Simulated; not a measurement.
**Bands by layer and vacuum level of the (100) face of rock-salt YAs (8-atom slab)**

How far below the vacuum do the levels of the (100) face of rock-salt YAs (8-atom slab) lie, and where along the normal do they sit?

Method: DFT, PBEsol, plane-wave PAW, default files, scalar-relativistic, in the first sound run; inputs show where later runs differ.

Report form: the programs' logs are mostly left out.

The database entry behind the starting cell differs from later determinations by our own check (about 0.4 % long), so it need not match the best structure at ambient conditions.

## 1. The structure

The structure is cubic, space group Fm-3m (No. 225). Conventional cell: a = 5.810 Å, b = 5.810 Å, c = 5.810 Å, α = 90.00°, β = 90.00°, γ = 90.00°. Nearest to Y lie 6 As at 2.90 Å. Nearest to As lie 6 Y at 2.90 Å. Farther neighbours are not listed.

Structure file:

```cif
data_structure
_symmetry_space_group_name_H-M 'Fm-3m'
_symmetry_Int_Tables_number 225
_cell_length_a 5.8100
_cell_length_b 5.8100
_cell_length_c 5.8100
_cell_angle_alpha 90.000
_cell_angle_beta 90.000
_cell_angle_gamma 90.000
_cell_volume 196.12
loop_
_atom_site_label
_atom_site_type_symbol
_atom_site_symmetry_multiplicity
_atom_site_Wyckoff_symbol
_atom_site_fract_x
_atom_site_fract_y
_atom_site_fract_z
_atom_site_occupancy
Y1 Y 4 b 0.50000 0.00000 0.00000 1
As1 As 4 a 0.00000 0.00000 0.00000 1
```

## 2. The crystal that the slab is cut from

The crystal itself, as given and without relaxation, is the reference for what the surface changes.

The input, input.yaml:

```yaml
crystal:
  lattice:
    - [0.0, 2.905, 2.905]
    - [2.905, 0.0, 2.905]
    - [2.905, 2.905, 0.0]
  atoms:
    - { symbol: "Y", position: [0.5, 0.5, 0.5] }
    - { symbol: As, position: [0.0, 0.0, 0.0] }
kpoints:
  mp_grid: { grid: [8, 8, 8] }
scf:
  occupations: { method: fermi_dirac, width: 0.05 }
  n_extra_bands: 4
hamiltonian:
  xc: pbesol
  pseudopotentials: { kind: paw }
output:
  forces: true
  stress: true
```

Started as:

```
$ dft run input.yaml --threads 4 --pin off --max-ram 8192MiB --backend cpu --events-out ev --progress --plain --runs-dir out
```

It took 0.96 s on 4 threads of Arm Neoverse V2, shared host; peak memory 0.34 GiB.

Numbers from this step:

- free energy: -8611.2704 eV
- energy at zero smearing: -8611.2693 eV
- smearing term TS: 0.002233 eV
- Fermi energy: 10.32 eV
- symmetry operations: 48
- pressure: -2.493 GPa

At -2.5 GPa the cell is away from the equilibrium volume of this level: left free, it would shrink.

## 3. Relaxation

System of this step: YAs. The cell holds 8 atoms: 4 As and 4 Y. Its edges and angles: a = 4.108 Å, b = 5.810 Å, c = 24.715 Å, α = 90.0°, β = 90.0°, γ = 135.0°. It derives from YAs. How the cell was made: stoichiometric; both faces alike. Regions: L1, 2 atoms (1 As and 1 Y); L2, 2 atoms (1 As and 1 Y); L3, 2 atoms (1 As and 1 Y); rest, 2 atoms (1 As and 1 Y). Vacuum lies along c.

Levels and vacuum steps follow bond lengths, so the atoms are relaxed first. 4 atoms are held to stand for the bulk.

The input, input.yaml:

```yaml
crystal:
  lattice:
    - [4.1082903987, 0.0, 0.0]
    - [-4.1082903987, 4.1082903987, 0.0]
    - [0.0, 0.0, 24.715]
  atoms:
    - { symbol: As, position: [1.0, 1.0, 0.676309933] }
    - { symbol: "Y", position: [1.0, 0.5, 0.676309933] }
    - { symbol: As, position: [1.0, 0.5, 0.558769978] }
    - { symbol: "Y", position: [1.0, 1.0, 0.558769978] }
    - { symbol: As, position: [1.0, 1.0, 0.441230022] }
    - { symbol: "Y", position: [1.0, 0.5, 0.441230022] }
    - { symbol: As, position: [1.0, 0.5, 0.323690067] }
    - { symbol: "Y", position: [1.0, 1.0, 0.323690067] }
kpoints:
  mp_grid: { grid: [10, 10, 1] }
scf:
  occupations: { method: fermi_dirac, width: 0.05 }
  n_extra_bands: 8
hamiltonian:
  xc: pbesol
  pseudopotentials: { kind: paw }
output:
  forces: true
  write_potential: true
  volumetric_format: []
relax:
  f_tol: 0.03
  max_steps: 45
  constraints: [{ sites: [2, 3, 4, 5] }]
```

Wall time 25 s (4 threads); peak memory 1.1 GiB.

Relaxation path:

```
step  energy less that of the first step (eV)  largest force component (eV/Å)
   1                                   0.0000                          0.8253
   2                                  -0.0640                          0.6388
   3                                  -0.1209                          0.0217
   4                                  -0.1209                          0.0207
```

The run keeps the 16 symmetry operations that it works with, so distortions that break them were not tested.

The atoms that moved most (Å):

```
atom     dx     dy      dz  length
  Y2  0.000  0.000  -0.130   0.130
  Y8  0.000  0.000   0.130   0.130
 As7  0.000  0.000  -0.026   0.026
 As1  0.000  0.000   0.026   0.026
```

Final coordinates:

```cif
data_structure
_symmetry_space_group_name_H-M 'P 1'
_symmetry_Int_Tables_number 1
_cell_length_a 4.1083
_cell_length_b 5.8100
_cell_length_c 24.7150
_cell_angle_alpha 90.000
_cell_angle_beta 90.000
_cell_angle_gamma 135.000
_cell_volume 417.14
loop_
_atom_site_label
_atom_site_type_symbol
_atom_site_fract_x
_atom_site_fract_y
_atom_site_fract_z
_atom_site_occupancy
As1 As 0.00000 0.00000 0.67736 1
Y2 Y 0.00000 0.50000 0.67105 1
As3 As 0.00000 0.50000 0.55877 1
Y4 Y 0.00000 0.00000 0.55877 1
As5 As 0.00000 0.00000 0.44123 1
Y6 Y 0.00000 0.50000 0.44123 1
As7 As 0.00000 0.50000 0.32264 1
Y8 Y 0.00000 0.00000 0.32895 1
```

This step gave:

```yaml
free_energy: -34443.4305 eV
energy_at_zero_smearing: -34443.4267 eV
smearing_term_ts: 0.007435 eV
fermi_energy: 2.813 eV
symmetry_operations: 16
work_function_upper_face: 4.026 eV
work_function_lower_face: 4.026 eV
```

The relaxation ends 15 meV an atom lower, with a largest force component of 0.021 eV/Å on the free atoms.

## 4. Layer-resolved bands, DOS and potential

This is the main run. States are solved along the surface zone's path and weighed by where they lie along the normal, since photoemission sees the top layers.

The input, input.yaml:

```yaml
crystal:
  lattice:
    - [4.1082903987, 0.0, 0.0]
    - [-4.1082903987, 4.1082903987, 0.0]
    - [0.0, 0.0, 24.715]
  atoms:
    - { symbol: As, position: [1.0, 1.0, 0.6773638673] }
    - { symbol: "Y", position: [1.0, 0.5, 0.6710485277] }
    - { symbol: As, position: [1.0, 0.5, 0.558769978] }
    - { symbol: "Y", position: [1.0, 1.0, 0.558769978] }
    - { symbol: As, position: [1.0, 1.0, 0.441230022] }
    - { symbol: "Y", position: [1.0, 0.5, 0.441230022] }
    - { symbol: As, position: [1.0, 0.5, 0.3226361327] }
    - { symbol: "Y", position: [1.0, 1.0, 0.3289514723] }
kpoints:
  mp_grid: { grid: [14, 14, 1] }
scf:
  occupations: { method: fermi_dirac, width: 0.05 }
  n_extra_bands: 8
hamiltonian:
  xc: pbesol
  pseudopotentials: { kind: paw }
output:
  forces: true
  write_potential: true
  volumetric_format: []
  efg: { contact_densities: true }
  dos:
    projected: true
    de: 0.05
    e_range: [-30, 12]
    method: { smearing: { sigma: 0.15, scheme: gaussian } }
  eigenstates:
    kpoints:
      - [0.5, 0.0, 0.0]
      - [0.45833333, 0.0, 0.0]
      - [0.41666667, 0.0, 0.0]
      - [0.375, 0.0, 0.0]
      - [0.33333333, 0.0, 0.0]
      - [0.29166667, 0.0, 0.0]
      # [... 29 more points ...]
      - [0.05555556, 0.05555556, 0.0]
      - [0.02777778, 0.02777778, 0.0]
    e_range: [-8.0, 4.0]
    unfold:
      supercell_matrix: [[1, 0, 0], [0, 1, 0], [0, 0, 1]]
      layers:
        axis: 3
        edges: [0.161845, 0.38246, 0.470615, 0.529385, 0.61754, 0.838155]
```

The job ended after 24 s (4 threads; peak memory 1.4 GiB).

Numbers from this step:

```
free energy                                    : -34443.4289 eV
energy at zero smearing                        : -34443.4248 eV
smearing term TS                               : 0.008185 eV
Fermi energy                                   : 2.817 eV
zero of energy                                 : Fermi level
share of occupied states in no projected shell : 0.0033 of the occupied states in the window
DOS at the Fermi level                         : 0.9737 states/eV/cell
work function, upper face                      : 4.021 eV
work function, lower face                      : 4.021 eV
```

A(k,E), total over k along the path and E. Zero: Fermi level.

Ten even steps from '_' (0.03 eV⁻¹) to '@' (6.60 eV⁻¹), each cell a mean:
```
::::------********####==::::----------::::==********####--::
--::::....==++==++++==..____..::::::::::..::++++==++++--..__
......__..----------..________......::::::::::--------..____
..::..::....--====::____________......______..--++==::______
==--::..__..--@@##::____________....__________==@@**..______
==::......::**%%##==..__________....______..::**%%##--..____
====--====++%%%%@@%%--....__....------::::--**%%%%@@##--....
++++++++**####--++%%%%**======****++++****##%%##--++%%%%**==
######**##%%==::--++##@@@@@@@@%%####%%%%######==::--++%%@@@@
**++++**##++::....--==++######************++==::....====**##
****++++==--::::::::--::......::==++--::--==--::::::::--::..
::--======--::::::------::..::============----::::::------..
__..::--::__________----========--::--====--..______..----==
______________________--======::______....____________..--==
________________________::::..__________________________..::
____________________________________________________________
____________________________________________________________
____________________________________________________________
____________________________________________________________
____________________________________________________________
____________________________________________________________
____________________________________________________________
```
Columns: k along the path (Å⁻¹) from 0 to 4.32 (not evenly spaced); rows upwards: E (eV) from -7.7 to 2.03.

A(k,E), top over k along the path and E. Zero: Fermi level.

Values in eV⁻¹, 12 rows by 16 columns, each cell a mean:
```
0.58 0.56 0.53 1.10 0.96 1.09 0.39 0.42 0.51 0.57 0.49 0.62 1.12 0.96 1.09 0.39
0.26 0.24 0.28 0.61 0.77 0.28 0.08 0.08 0.25 0.29 0.35 0.27 0.61 0.77 0.28 0.08
0.60 0.29 0.17 0.92 1.46 0.18 0.08 0.08 0.15 0.24 0.11 0.13 0.89 1.46 0.18 0.08
1.01 0.81 0.90 1.39 1.19 1.03 0.27 0.25 0.57 0.74 0.53 0.81 1.37 1.19 1.03 0.27
1.30 1.20 1.36 0.84 0.62 1.28 1.65 1.65 1.40 1.26 1.46 1.36 0.86 0.62 1.28 1.65
0.79 0.91 0.76 0.35 0.33 0.64 0.44 0.43 0.67 0.84 0.59 0.73 0.36 0.33 0.64 0.44
0.18 0.39 0.30 0.13 0.12 0.33 0.68 0.68 0.61 0.46 0.68 0.40 0.14 0.12 0.33 0.68
0.04 0.07 0.06 0.03 0.03 0.08 0.33 0.34 0.13 0.07 0.13 0.08 0.03 0.03 0.08 0.33
0.02 0.03 0.03 0.02 0.02 0.03 0.06 0.06 0.03 0.03 0.03 0.03 0.02 0.02 0.03 0.06
0.01 0.02 0.02 0.01 0.01 0.02 0.02 0.02 0.02 0.02 0.02 0.02 0.01 0.01 0.02 0.02
0.01 0.01 0.01 0.01 0.01 0.01 0.01 0.01 0.01 0.01 0.01 0.01 0.01 0.01 0.01 0.01
0.01 0.01 0.01 0.01 0.01 0.01 0.01 0.01 0.01 0.01 0.01 0.01 0.01 0.01 0.01 0.01
```
Columns: k along the path (Å⁻¹) from 0 to 4.32 (not evenly spaced); rows upwards: E (eV) from -7.7 to 2.03.

A(k,E), middle over k along the path and E. Zero: Fermi level.

Values in eV⁻¹, 12 rows by 16 columns, each cell a mean:
```
0.11 0.17 0.17 0.39 0.41 0.36 0.08 0.11 0.18 0.19 0.16 0.18 0.40 0.41 0.36 0.08
0.10 0.13 0.16 0.18 0.15 0.10 0.02 0.02 0.14 0.16 0.21 0.15 0.17 0.15 0.10 0.02
0.27 0.15 0.06 0.17 0.23 0.04 0.02 0.02 0.06 0.12 0.04 0.04 0.16 0.23 0.04 0.02
0.17 0.17 0.19 0.37 0.48 0.18 0.05 0.05 0.12 0.15 0.11 0.16 0.37 0.48 0.18 0.05
0.58 0.45 0.36 0.29 0.19 0.41 0.42 0.42 0.44 0.47 0.46 0.39 0.29 0.19 0.41 0.42
0.53 0.37 0.34 0.28 0.28 0.26 0.36 0.38 0.33 0.34 0.32 0.30 0.28 0.28 0.26 0.36
0.24 0.40 0.41 0.31 0.30 0.38 0.13 0.12 0.34 0.41 0.35 0.40 0.32 0.30 0.38 0.13
0.03 0.06 0.05 0.03 0.03 0.08 0.32 0.32 0.16 0.07 0.16 0.08 0.03 0.03 0.08 0.32
0.01 0.02 0.02 0.01 0.01 0.02 0.04 0.05 0.02 0.02 0.02 0.02 0.01 0.01 0.02 0.04
0.01 0.01 0.01 0.01 0.01 0.01 0.01 0.01 0.01 0.01 0.01 0.01 0.01 0.01 0.01 0.01
0.01 0.01 0.01 0.00 0.00 0.01 0.01 0.01 0.01 0.01 0.01 0.01 0.00 0.00 0.01 0.01
0.00 0.00 0.00 0.00 0.00 0.00 0.00 0.00 0.00 0.00 0.00 0.00 0.00 0.00 0.00 0.00
```
Columns: k along the path (Å⁻¹) from 0 to 4.32 (not evenly spaced); rows upwards: E (eV) from -7.7 to 2.03.

Peaks of A(k,E) at the labelled points: for each region the eleven nearest the zero at most, each over 6 % of that point's highest, and the highest may be left out; weight and spread sum the levels within three half widths or 0.3 eV, so near peaks share levels. Peaks of the spectral function, the first 40 of 63 rows:

| point | weight on | E (eV) | A (1/eV) | weight near the peak | rms spread of levels (eV) |
| --- | --- | --- | --- | --- | --- |
| (½,0) | total | -2.74 | 4.233 | 4 | 0.204 |
| (½,0) | total | -2.36 | 4.852 | 8 | 0.387 |
| (½,0) | total | -1.86 | 6.863 | 6 | 0.245 |
| (½,0) | total | -1.24 | 4.34 | 4 | 0.281 |
| (½,0) | total | -0.58 | 4.085 | 4 | 0.28 |
| (½,0) | total | -0.04 | 3.821 | 4 | 0.28 |
| (½,0) | total | 1.56 | 3.397 | 2 | 0 |
| (½,0) | top | -2.34 | 1 | 1.538 | 0.322 |
| (½,0) | top | -1.8 | 1.722 | 2.079 | 0.412 |
| (½,0) | top | -1.24 | 1.377 | 1.433 | 0.28 |
| (½,0) | top | -0.58 | 1.499 | 1.284 | 0.273 |
| (½,0) | top | -0.04 | 1.007 | 1.284 | 0.273 |
| (½,0) | top | 1.56 | 1.004 | 0.593 | 0 |
| (½,0) | middle | -2.76 | 0.692 | 0.431 | 0.129 |
| (½,0) | middle | -1.9 | 1.254 | 0.842 | 0.121 |
| (½,0) | middle | -0.02 | 0.522 | 0.364 | 0.205 |
| (½,0) | middle | 1.54 | 0.185 | 0.102 | 0 |
| Γ | total | -2.94 | 1.979 | 2 | 0.248 |
| Γ | total | -2.46 | 2.096 | 2 | 0.248 |
| Γ | total | -1.66 | 2.257 | 1 | 0 |
| Γ | total | -0.78 | 6.837 | 6 | 0.164 |
| Γ | total | -0.52 | 7.028 | 9 | 0.33 |
| Γ | total | 0 | 7.095 | 8 | 0.309 |
| Γ | total | 1.18 | 2.829 | 4 | 0.422 |
| Γ | total | 1.72 | 4.947 | 5 | 0.315 |
| Γ | top | -2.46 | 0.465 | 0.295 | 0.203 |
| Γ | top | -1.66 | 0.799 | 0.421 | 0 |
| Γ | top | -0.48 | 1.231 | 1.993 | 0.335 |
| Γ | top | 0 | 2.478 | 2.354 | 0.264 |
| Γ | top | 1.16 | 0.657 | 1.034 | 0.457 |
| Γ | top | 1.74 | 1.215 | 1.084 | 0.279 |
| Γ | middle | -2.96 | 0.614 | 0.516 | 0.23 |
| Γ | middle | -2.48 | 0.355 | 0.516 | 0.23 |
| Γ | middle | -0.8 | 0.818 | 0.651 | 0.161 |
| Γ | middle | 0.66 | 0.17 | 0.128 | 0.34 |
| Γ | middle | 1.72 | 0.637 | 0.516 | 0.216 |
| (0,½) | total | -4.12 | 3.584 | 2 | 0 |
| (0,½) | total | -3.5 | 3.677 | 2 | 0 |
| (0,½) | total | -2.02 | 7.605 | 8 | 0.22 |
| (0,½) | total | -1.62 | 7.401 | 8 | 0.22 |

The DOS has structure finer than the step of the table below, so its rows give means over 1 eV, whole bins alone (the curve runs from -24.6 to 1.77 eV). Peaks (eV: height): total -22.4: 61.9, -9.4: 9.27, -1.5: 12.9; As 4p -3.0: 4.10, -1.6: 8.39; Y 4d -9.9: 1.39, -3.3: 1.41, -1.5: 4.25; As 4s -9.9: 6.80, -9.4: 7.44; Y 5s -10.0: 0.691, -3.3: 0.848.

* holds the states left over by the projection beside any projected weight of its own. Table of DOS by E, zero at the Fermi level; means over each step; values in states/eV/cell:

```
E (eV)   total    As 4p     Y 4d    As 4s     Y 5s    Y 5p*  Y 4p
   -24       0        0        0        0        0        0     0
   -23    9.62    0.120   0.0228   0.0394   0.0173        0  9.42
   -22    14.4    0.160   0.0299   0.0293   0.0196        0  14.1
   -21       0        0        0        0        0        0     0
   -20       0        0        0        0        0        0     0
   -19       0        0        0        0        0        0     0
   -18       0        0        0        0        0        0     0
   -17       0        0        0        0        0        0     0
   -16       0        0        0        0        0        0     0
   -15       0        0        0        0        0        0     0
   -14       0        0        0        0        0        0     0
   -13       0        0        0        0        0        0     0
   -12       0        0        0        0        0        0     0
   -11   0.362  0.00275  0.00468    0.222    0.128  0.00442     0
   -10    5.55   0.0332    0.729     4.13    0.561   0.0937     0
    -9    2.09  0.00895    0.265     1.70   0.0780   0.0338     0
    -8       0        0        0        0        0        0     0
    -7       0        0        0        0        0        0     0
    -6       0        0        0        0        0        0     0
    -5  7.5e-5   4.1e-5   2.1e-5        0   1.3e-5        0     0
    -4    1.48    0.841    0.380   0.0209    0.225   0.0134     0
    -3    5.29     3.39     1.11   0.0869    0.598    0.105     0
    -2    9.71     6.30     2.98   0.0638    0.158    0.199     0
    -1    7.03     4.63     2.19   0.0289   0.0578    0.117     0
     0    1.10    0.470    0.601  0.00319  0.00539   0.0237     0
     1    2.23    0.316     1.77   0.0120   0.0534   0.0781     0
```

Sums over each group's atoms; a table of it gives point samples, which can step over narrow peaks. The DOS of the group by E, zero at the Fermi level; 7 of 20 lines; values in states/eV:

| E (eV) | layer 1: As 4p | other layers: As 4p | layer 2: As 4p | layer 3: As 4p | layer 2: Y 4d | layer 3: Y 4d | layer 1: Y 4d |
| --- | --- | --- | --- | --- | --- | --- | --- |
| -24 | 0 | 0 | 0 | 0 | 0 | 0 | 0 |
| -22 | 0.00219 | 0.00219 | 0.00511 | 0.00511 | 7.4e-4 | 7.4e-4 | 6.0e-4 |
| -20 | 0 | 0 | 0 | 0 | 0 | 0 | 0 |
| -18 | 0 | 0 | 0 | 0 | 0 | 0 | 0 |
| -16 | 0 | 0 | 0 | 0 | 0 | 0 | 0 |
| -14 | 0 | 0 | 0 | 0 | 0 | 0 | 0 |
| -12 | 0 | 0 | 0 | 0 | 0 | 0 | 0 |
| -10 | 0.00764 | 0.00764 | 0.0155 | 0.0155 | 0.454 | 0.454 | 0.109 |
| -8 | 0 | 0 | 0 | 0 | 0 | 0 | 0 |
| -6 | 0 | 0 | 0 | 0 | 0 | 0 | 0 |
| -4 | 0.0670 | 0.0670 | 0.368 | 0.368 | 0.157 | 0.157 | 0.0526 |
| -2 | 1.27 | 1.27 | 2.37 | 2.37 | 1.12 | 1.12 | 0.681 |
| 0 | 0.150 | 0.150 | 0.0472 | 0.0472 | 0.150 | 0.150 | 0.124 |

Simulated valence spectra by photon energy, shown to 13 eV, since a deeper line would dwarf them at some energies; the 100 % can be that line's tail at the edge; this run's widths, added to any smearing of the DOS itself: Gaussian 0.6 eV, Lorentzian 0.2 eV plus 0.03 an eV of depth. The intensity by binding energy, zero at the Fermi level; values in % of the maximum within 13 eV:

| binding energy (eV) | 21.2 eV | 40.8 eV | 1253.6 eV | 1486.7 eV | 5414.7 eV |
| --- | --- | --- | --- | --- | --- |
| -1 | 1.36 | 1.65 | 1.70 | 1.73 | 0.870 |
| 0 | 8.53 | 9.06 | 8.71 | 8.72 | 3.80 |
| 1 | 65.0 | 66.1 | 65.2 | 65.2 | 27.7 |
| 2 | 85.4 | 83.2 | 87.1 | 87.3 | 37.9 |
| 3 | 40.3 | 37.7 | 47.1 | 47.8 | 24.1 |
| 4 | 13.8 | 13.5 | 16.1 | 16.4 | 8.54 |
| 5 | 1.73 | 2.27 | 2.73 | 2.83 | 1.77 |
| 6 | 0.792 | 1.52 | 1.99 | 2.11 | 1.63 |
| 7 | 0.587 | 1.59 | 2.41 | 2.59 | 2.37 |
| 8 | 0.758 | 2.54 | 4.77 | 5.20 | 5.42 |
| 9 | 4.29 | 14.6 | 33.5 | 36.8 | 41.7 |
| 10 | 9.20 | 27.5 | 70.0 | 77.0 | 88.0 |
| 11 | 1.23 | 5.14 | 12.7 | 14.0 | 15.7 |
| 12 | - | 2.34 | 3.67 | 4.00 | 3.88 |

Maxima picked by a test of local sharpness, so broad peaks and shoulders can be missing; peaks within 0.45 eV of a curve's cut are left out. Valence peaks, by row:

| photon energy (eV) | binding energy (eV) | height (% of the maximum within 13 eV) | main shell | its share (%) |
| --- | --- | --- | --- | --- |
| 21.2 | 9.7 | 10.71 | Y 4d | 95.54 |
| 21.2 | 1.65 | 100 | Y 4d | 50.79 |
| 40.8 | 22.45 | 611.4 | Y 4p | 99.75 |
| 40.8 | 9.65 | 32.86 | As 4s | 52.78 |
| 40.8 | 1.6 | 100 | Y 4d | 68.73 |
| 1254 | 22.45 | 543.4 | Y 4p | 99.49 |
| 1254 | 9.7 | 79.8 | As 4s | 89.7 |
| 1254 | 1.65 | 100 | As 4p | 71.06 |
| 1487 | 22.45 | 582.2 | Y 4p | 99.5 |
| 1487 | 9.7 | 87.71 | As 4s | 90.94 |
| 1487 | 1.65 | 100 | As 4p | 73.47 |
| 5415 | 22.45 | 371.9 | Y 4p | 99.44 |
| 5415 | 9.7 | 100 | As 4s | 96.14 |
| 5415 | 1.65 | 42.53 | As 4p | 84.21 |

The planar mean, electrostatic potential oscillates, so the rows of the table below give means over windows of 1 Å about each position, cut where the curve ends. Its maxima inside the range that stand out by 2 % of the span (Å: eV): 9.5: 1.59, 12.4: 1.76, 15.2: 1.59. Its minima: 8.2: -10.3, 10.8: -10.4, 13.9: -10.4, 16.5: -10.3.

From the Fermi level. The planar mean, electrostatic potential by z; means over each step:

z (Å), planar mean, electrostatic potential (eV) and a bar from the least value:
```
        0        4.0 ##############################
        1        4.0 ##############################
        2        4.0 ##############################
        3        4.0 ##############################
        4        4.0 ##############################
        5        4.0 ##############################
        6        3.6 #############################
        7       -0.6 ####################
        8       -9.2 #
        9       -2.3 ################
       10       -2.5 ###############
       11       -9.5 
       12       -0.7 ###################
       13       -3.6 #############
       14       -9.2 #
       15       -0.1 #####################
       16       -5.4 #########
       17       -7.7 ####
       18        1.6 #########################
       19        3.8 ##############################
       20        4.0 ##############################
       21        4.0 ##############################
       22        4.0 ##############################
       23        4.0 ##############################
       24        4.0 ##############################
```

(Part 1 of 2 ends here.)

[Logs are printed without paths, hosts, clocks, repeated set-up lines and the standing remarks that a program may print on its own settings, such as how far it seeks lower states.]

[Hosts, paths, dates, database ids (printed as entryN), source tags and the programs' standing remarks are cut or masked in the printed files.]

[Maps of the electrostatic potential energy from the program leave out the sawtooth potential of an applied field or a dipole correction, so their vacuum need not be flat; work functions include it.]
